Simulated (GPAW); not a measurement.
# MgTe (P6_3mc): one start, several treatments of the self-energy

Aim: compare treatments of exchange, screening and correlation for the gap of MgTe (P6_3mc).

Calculated with GPAW 26.7.0; PBE and many-body steps on it, plane waves.

## Step 1: The starting structure

It takes space group P6_3mc (No. 186, hexagonal). The conventional cell has a = 4.520 Å, b = 4.520 Å, c = 7.330 Å, α = 90.00°, β = 90.00°, γ = 120.00°. Mg has 4 Te at 2.74 to 2.82 Å nearest. Nearest to Te lie 4 Mg at 2.74 to 2.82 Å. Farther neighbours and most contacts between anions are not listed.

Coordinates:

```
Mg Te
1.0
     4.52000    0.00000    0.00000
    -2.26000    3.91443    0.00000
     0.00000    0.00000    7.33000
Mg Te
2 2
Direct
  0.33333 0.66667 0.00000
  0.66667 0.33333 0.50000
  0.33333 0.66667 0.38500
  0.66667 0.33333 0.88500
```

The cell and positions come from the Crystallography Open Database and are kept as given unless a step says otherwise. Spin-orbit coupling is left out unless a step names it.

## Step 2: Empty states on the mesh, 3×3×2 mesh, 84 bands

This step: GPAW 26.7.0; DFT, PBE, plane waves, PAW.

The sums over transitions need many empty states on a uniform mesh; this step solves for them.

Contents of run.py:

```python
import json
import numpy as np
from gpaw.mpi import world
from gpaw import GPAW

calc = GPAW('gs.gpw').fixed_density(kpts={'size': (3, 3, 2), 'gamma': True},
    nbands=98,
    convergence={'bands': 84},
    txt='nscf.txt')
calc.write('full.gpw', mode='all')
res = {}
kpts = calc.get_ibz_k_points()
res['kpts'] = kpts
res['eigenvalues'] = [calc.get_eigenvalues(kpt=k) for k in range(len(kpts))]
res['n_electrons'] = calc.get_number_of_electrons()

if world.rank == 0:
    with open('result.json', 'w') as f:
        json.dump(res, f, default=lambda x: x.tolist())
```

On the command line:

```
> mpirun -n 4 gpaw python run.py
```

Numbers of over 12 decimals in the logs are rounded to 6 here.

The log of the run:

```text
Diagonalizing LCAO Hamiltonian
Converting LCAO to pw mode
convergence criteria:
- Maximum integral of absolute [eigenst]ate change: 4e-08 eV^2 / valence electron
maximum number of iterations: 100

SCF iterations
|iter     |     time |      energy | eigst |  dens |
|iter:   1|  |             | +3.82 |       |
|iter:   2|  |             | +2.62 |       |
|iter:   3|  |             | +1.63 |       |
[...]
|iter:  12|  |             | -6.52 |       |
|iter:  13|  |             | -7.01 |       |
|iter:  14|  |             | -7.56c|       |
SCF steps: 14
  __  _  _
 | _ |_)|_||  |
 |__||  | ||/\| - 26.7.0

Input parameters:
  mode=PW(ecut=450.000000),
  convergence={'bands': 84},
  gpts=array([24, 24, 36]),
  kpts=MonkhorstPack(size=(3, 3, 2), gamma=True),
  maxiter=100,
  nbands=98,
  occupations=Occupations(name='fermi-dirac', width=0.001, fixmagmom=False),
  parallel={},
  xc=XC(name='PBE')
# Writing to full.gpw (mode='all')
  [... matrices ...]

timing:  # [seconds]
  Total: 0.039  # ━━━━━━━━━━━━━━━━━━━━━━━━━━━━━━━━━━━━━━━━━━━━━━━━━━━━━━━━━━━
```

Elapsed: 12 s, on 4 MPI ranks of Arm Neoverse V2, shared host; peak memory 0.81 GiB; 46 s of CPU time.

This step gave:

```
gap                                                           : 2.573 eV
k of the valence top                                          : 0, 0, 0
k of the conduction bottom                                    : 0, 0, 0
least direct gap                                              : 2.573 eV
k points computed                                             : 6
lowest point of the top converged band, above the valence top : 32.42 eV
```

On this mesh the gap is 2.573 eV.

## Step 3: G0W0, Godby-Needs plasmon pole

G0W0 replaces the xc potential by the self-energy, built once from these orbitals. Only a window of levels is corrected, while the sums run over the empty bands that the input names.

This step: G0W0 with a vertex from the rALDA kernel on PBE, plane waves, PAW.

Contents of run.py:

```python
import json
import numpy as np
from gpaw.mpi import world
from gpaw.response.g0w0 import G0W0

gw = G0W0('full.gpw',
    filename='gw',
    kpts=[0],
    bands=(14, 18),
    ecut=40,
    nbands=74,
    integrate_gamma='WS',
    ppa=True,
    xc='rALDA',
    fxc_mode=None,
    fxc_modes=['GWP', 'GWS', 'GWG'],
    do_GW_too=True)
gw.calculate()
res = {mode: {k: v for k, v in r.items() if k != 'sigma_eskwn'}
       for mode, r in gw.all_results.items()}

if world.rank == 0:
    with open('result.json', 'w') as f:
        json.dump(res, f, default=lambda x: x.tolist())
```

On the command line:

```
> mpirun -n 4 gpaw python run.py
```

The log of the run:

```text
Using integrator: PointIntegrator
FrequencyGridDescriptor(from 0.000+0.000j to 0.000+27.211j eV, 2 points)
Nonperiodic BCs:  [False False False]
Using integrator: PointIntegrator
FrequencyGridDescriptor(from 0.000+0.000j to 0.000+27.211j eV, 2 points)
Nonperiodic BCs:  [False False False]
  ___  _ _ _
 |   || | | |
 | | || | | |
 |__ ||_____|
 |___|

BZ k-points: Symmetries present (total): 6

  [... matrices ...]
18 k-points: 3 x 3 x 2 Monkhorst-Pack grid + [0.000000,0.000000,1/4]
6 k-points in the irreducible part of the Brillouin zone
       k-points in crystal coordinates                weights
   0:     0.00000000    0.00000000    0.00000000          1/18
   1:     0.00000000    0.00000000    0.50000000          1/18
   2:     0.33333333    0.00000000    0.00000000          6/18
   3:     0.33333333    0.00000000    0.50000000          6/18
   4:     0.33333333    0.33333333    0.00000000          2/18
   5:     0.33333333    0.33333333    0.50000000          2/18

Distributing spins, k-points and bands (1 x 1 x 4) over 4 processes
Number of blocks: 1

Quasi particle states:
k-points (IBZ indices): [0]
Band range: (14, 18)
  [... matrices ...]
Computational parameters:
Plane wave cut-off: 40 eV
Number of bands: 74
Coulomb cutoff: None
Broadening: 0.1 eV

fxc modes: GW, GWG, GWP, GWS
Kernel: rALDA
Using Godby-Needs plasmon-pole approximation:
  Fitting energy: i*E0, E0 = 1.000 Hartree
Summing all q:

Calculating screened Coulomb potential
No Coulomb truncation
FrequencyGridDescriptor(from 0.000+0.000j to 0.000+27.211j eV, 2 points)
Removing empty qpoint cache files...

Calculating chi0 body with:
    Ground state adapter containing:
    Number of spins: 1
    Number of kpoints: 18
    Number of irreducible kpoints: 6
    Number of completely occupied states: 16
    Number of partially occupied states: 16
    Occupied states memory: 5.0625 M / cpu

    Linear response parametrization:
    q_c: [0.0, 0.0, 0.0]
    Number of frequency points: 2
    Planewave cutoff: 40.0
    Number of bands: 74
    Number of planewaves: 73
    Broadening (eta): 1e-06
    comm.size: 4
    kncomm.size: 4
    blockcomm.size: 1

    Memory estimate of potentially large arrays:
        chi0_wGG: 0.162628 M / cpu
Integrating chi0 body.

Symmetries of q_c:
    Direct symmetries (Uq -> q): 6
    Indirect symmetries (TUq -> q): 6
In total 12 allowed symmetries.

  [... matrices ...]
6 groups of equivalent kpoints. 66.666667% reduction.

Integral kind: response function
Integrating chi0 head and wings.

Symmetries of q_c:
    Direct symmetries (Uq -> q): 6
    Indirect symmetries (TUq -> q): 6
In total 12 allowed symmetries.

  [... matrices ...]
6 groups of equivalent kpoints. 66.666667% reduction.

Integral kind: response function wings
Calculating rALDA kernel at 40.0 eV cutoff
q point 0 complete
q point 1 complete
q point 2 complete
q point 3 complete
q point 4 complete
q point 5 complete

Calculating chi0 body with:
    Ground state adapter containing:
    Number of spins: 1
    Number of kpoints: 18
    Number of irreducible kpoints: 6
[... the further q-points ...]

Results:
f:      Occupation numbers
eps:     KS-eigenvalues [eV]
vxc:     KS vxc [eV]
exx:     Exact exchange [eV]
sigma:   Self-energies [eV]
dsigma:  Self-energy derivatives
Z:       Renormalization factors
qp:      QP-energies [eV]

k-point 0 (0): (0.000, 0.000, 0.000)                GWP
band       f     eps     vxc     exx   sigma  dsigma       Z      qp
                                                                  GWP
  14   1.000   2.342 -13.620 -15.947   1.975  -0.271   0.787   2.065
  15   1.000   2.493 -13.586 -15.712   1.838  -0.268   0.789   2.265
  16   0.000   5.066 -10.858  -6.925  -3.224  -0.246   0.803   5.635
  17   0.000   5.412  -9.889  -5.921  -3.313  -0.255   0.797   5.935
                                                                  GWS
  14   1.000   2.342 -13.620 -15.947   2.056  -0.237   0.808   2.123
  15   1.000   2.493 -13.586 -15.712   1.928  -0.236   0.809   2.332
[...]
GWG
[...]
GW
[...]
15   1.000   2.493 -13.586 -15.712   1.832  -0.254   0.797   2.258
  16   0.000   5.066 -10.858  -6.925  -3.071  -0.230   0.813   5.766
  17   0.000   5.412  -9.889  -5.921  -3.162  -0.239   0.807   6.064
```

Elapsed: 36 s, on 4 MPI ranks; peak memory 2.9 GiB; 2.4 min of CPU time.

This step gave:

```yaml
gap_with_the_vertex_in_the_polarisability: 3.370 eV
gap_with_the_vertex_in_the_self_energy: 3.758 eV
gap_with_the_vertex_in_both: 3.649 eV
g0w0_gap_on_the_points_computed: 3.508 eV
least_direct_g0w0_gap_on_the_computed_points: 3.508 eV
z_at_the_valence_top: 0.7974
z_at_the_conduction_bottom: 0.8127
starting_gap_on_the_mesh: 2.573 eV
k_of_the_valence_top: 0, 0, 0
k_of_the_conduction_bottom: 0, 0, 0
```

The gap on the mesh goes from 2.57 eV to 3.51 eV, a correction of +0.94 eV.

## Step 4: G0W0 with rALDA vertex

Edit run.py of step 3 so:

```diff
@@ -9,4 +9,4 @@
     bands=(14, 18),
-    ecut=40,
-    nbands=74,
+    ecut=24,
+    nbands=34,
     integrate_gamma='WS',
@@ -14,5 +14,3 @@
     xc='rALDA',
-    fxc_mode=None,
-    fxc_modes=['GWP', 'GWS', 'GWG'],
-    do_GW_too=True)
+    fxc_mode='GWG')
 gw.calculate()
```

On the command line:

```
> mpirun -n 4 gpaw python run.py
```

The log of the run:

```text
Using integrator: PointIntegrator
FrequencyGridDescriptor(from 0.000+0.000j to 0.000+27.211j eV, 2 points)
Nonperiodic BCs:  [False False False]
Using integrator: PointIntegrator
FrequencyGridDescriptor(from 0.000+0.000j to 0.000+27.211j eV, 2 points)
Nonperiodic BCs:  [False False False]
  ___  _ _ _
 |   || | | |
 | | || | | |
 |__ ||_____|
 |___|

BZ k-points: Symmetries present (total): 6

  [... matrices ...]
18 k-points: 3 x 3 x 2 Monkhorst-Pack grid + [0.000000,0.000000,1/4]
6 k-points in the irreducible part of the Brillouin zone
       k-points in crystal coordinates                weights
   0:     0.00000000    0.00000000    0.00000000          1/18
   1:     0.00000000    0.00000000    0.50000000          1/18
   2:     0.33333333    0.00000000    0.00000000          6/18
   3:     0.33333333    0.00000000    0.50000000          6/18
   4:     0.33333333    0.33333333    0.00000000          2/18
   5:     0.33333333    0.33333333    0.50000000          2/18

Distributing spins, k-points and bands (1 x 1 x 4) over 4 processes
Number of blocks: 1

Quasi particle states:
k-points (IBZ indices): [0]
Band range: (14, 18)
  [... matrices ...]
Computational parameters:
Plane wave cut-off: 24 eV
Number of bands: 34
Coulomb cutoff: None
Broadening: 0.1 eV

fxc modes: GWG
Kernel: rALDA
Using Godby-Needs plasmon-pole approximation:
  Fitting energy: i*E0, E0 = 1.000 Hartree
Summing all q:

Calculating screened Coulomb potential
No Coulomb truncation
FrequencyGridDescriptor(from 0.000+0.000j to 0.000+27.211j eV, 2 points)
Removing empty qpoint cache files...

Calculating chi0 body with:
    Ground state adapter containing:
    Number of spins: 1
    Number of kpoints: 18
    Number of irreducible kpoints: 6
    Number of completely occupied states: 16
    Number of partially occupied states: 16
    Occupied states memory: 5.0625 M / cpu

    Linear response parametrization:
    q_c: [0.0, 0.0, 0.0]
    Number of frequency points: 2
    Planewave cutoff: 24.0
    Number of bands: 34
    Number of planewaves: 35
    Broadening (eta): 1e-06
    comm.size: 4
    kncomm.size: 4
    blockcomm.size: 1

    Memory estimate of potentially large arrays:
        chi0_wGG: 0.037384 M / cpu
Integrating chi0 body.

Symmetries of q_c:
    Direct symmetries (Uq -> q): 6
    Indirect symmetries (TUq -> q): 6
In total 12 allowed symmetries.

  [... matrices ...]
6 groups of equivalent kpoints. 66.666667% reduction.

Integral kind: response function
Integrating chi0 head and wings.

Symmetries of q_c:
    Direct symmetries (Uq -> q): 6
    Indirect symmetries (TUq -> q): 6
In total 12 allowed symmetries.

  [... matrices ...]
6 groups of equivalent kpoints. 66.666667% reduction.

Integral kind: response function wings
Calculating rALDA kernel at 24.0 eV cutoff
q point 0 complete
q point 1 complete
q point 2 complete
q point 3 complete
q point 4 complete
q point 5 complete

Calculating chi0 body with:
    Ground state adapter containing:
    Number of spins: 1
    Number of kpoints: 18
    Number of irreducible kpoints: 6
[... the further q-points ...]

Results:
f:      Occupation numbers
eps:     KS-eigenvalues [eV]
vxc:     KS vxc [eV]
exx:     Exact exchange [eV]
sigma:   Self-energies [eV]
dsigma:  Self-energy derivatives
Z:       Renormalization factors
qp:      QP-energies [eV]

k-point 0 (0): (0.000, 0.000, 0.000)                GWG
band       f     eps     vxc     exx   sigma  dsigma       Z      qp
                                                                  GWG
  14   1.000   2.342 -13.620 -15.947   2.451  -0.237   0.808   2.442
  15   1.000   2.493 -13.586 -15.712   2.323  -0.236   0.809   2.652
  16   0.000   5.066 -10.858  -6.925  -2.406  -0.208   0.828   6.330
  17   0.000   5.412  -9.889  -5.921  -2.419  -0.214   0.823   6.688
```

It took 11 s on 4 MPI ranks; peak memory 1.6 GiB.

Numbers from this step:

| Property | Result |
| --- | --- |
| quasiparticle gap on the points computed | 3.678 eV |
| least direct quasiparticle gap on the computed points | 3.678 eV |
| Z at the valence top | 0.8093 |
| Z at the conduction bottom | 0.8277 |
| starting gap on the mesh | 2.573 eV |
| k of the valence top | 0, 0, 0 |
| k of the conduction bottom | 0, 0, 0 |

Against G0W0 in GPAW (3×3×2 mesh, 74 bands, screening to 40 eV, Godby-Needs plasmon pole), the gap moves by +0.170 eV.

## Step 5: The runs together

Times are wall times on 4 MPI ranks of Arm Neoverse V2, shared host, good to a factor of about two.

```tsv
run	mesh	bands	screening cutoff (eV)	DFT gap (eV)	gap on the mesh (eV)	direct (eV)	time
G0W0, Godby-Needs plasmon pole	3×3×2	74	40	2.573	3.508	3.508	36 s
G0W0 with rALDA vertex	3×3×2	34	24	2.573	3.678	3.678	11 s
```

## Step 6: Outcome

| Quantity | Value |
| --- | --- |
| G0W0, Godby-Needs plasmon pole | 3.508 eV |
| G0W0 with rALDA vertex | 3.678 eV |
| known limits | not at the basis limit; no spin-orbit coupling; coarse k mesh |

What this shows: G0W0 with rALDA vertex: +0.170 eV against G0W0, Godby-Needs plasmon pole, at other bands or cutoff, so not like for like. With the rALDA kernel as a vertex the gap is 3.37 eV (in the polarisability), 3.76 eV (in the self-energy) and 3.65 eV (in both), against 3.51 eV without. Bands and cutoff are finite, so the gap is not at the basis limit. The miss can reach some tenths of an eV and take either sign; the mesh is an error of its own. These stock PAW sets were not made for GW; the filled d or f shell of Te lies in the frozen core, which bears on start and correction. In the G0W0 runs levels were corrected at 1 k point alone, so a gap called «on the mesh» is the least over those, and an edge elsewhere would be missed. The 3×3×2 mesh is coarse for this cell, which bears on the long-range parts of exchange and screening. Mesh or cutoff lie under what a gap needs, so these runs test behaviour and cost; their gaps are not to be quoted. The many-body steps are scalar-relativistic: spin-orbit coupling is not in them.

[Paths, hosts, dates, memory and timing lines, banners, echoed tables and standing remarks are left out of the program output.]

[Logs are printed without paths, hosts, clocks, repeated set-up lines and the standing remarks that a program may print on its own settings, such as how far it seeks lower states.]

[Runs of the session that timed out or met a known fault of the program may be left out.]

[Hosts, paths, dates, database ids (printed as entryN), source tags and the programs' standing remarks are cut or masked in the printed files.]
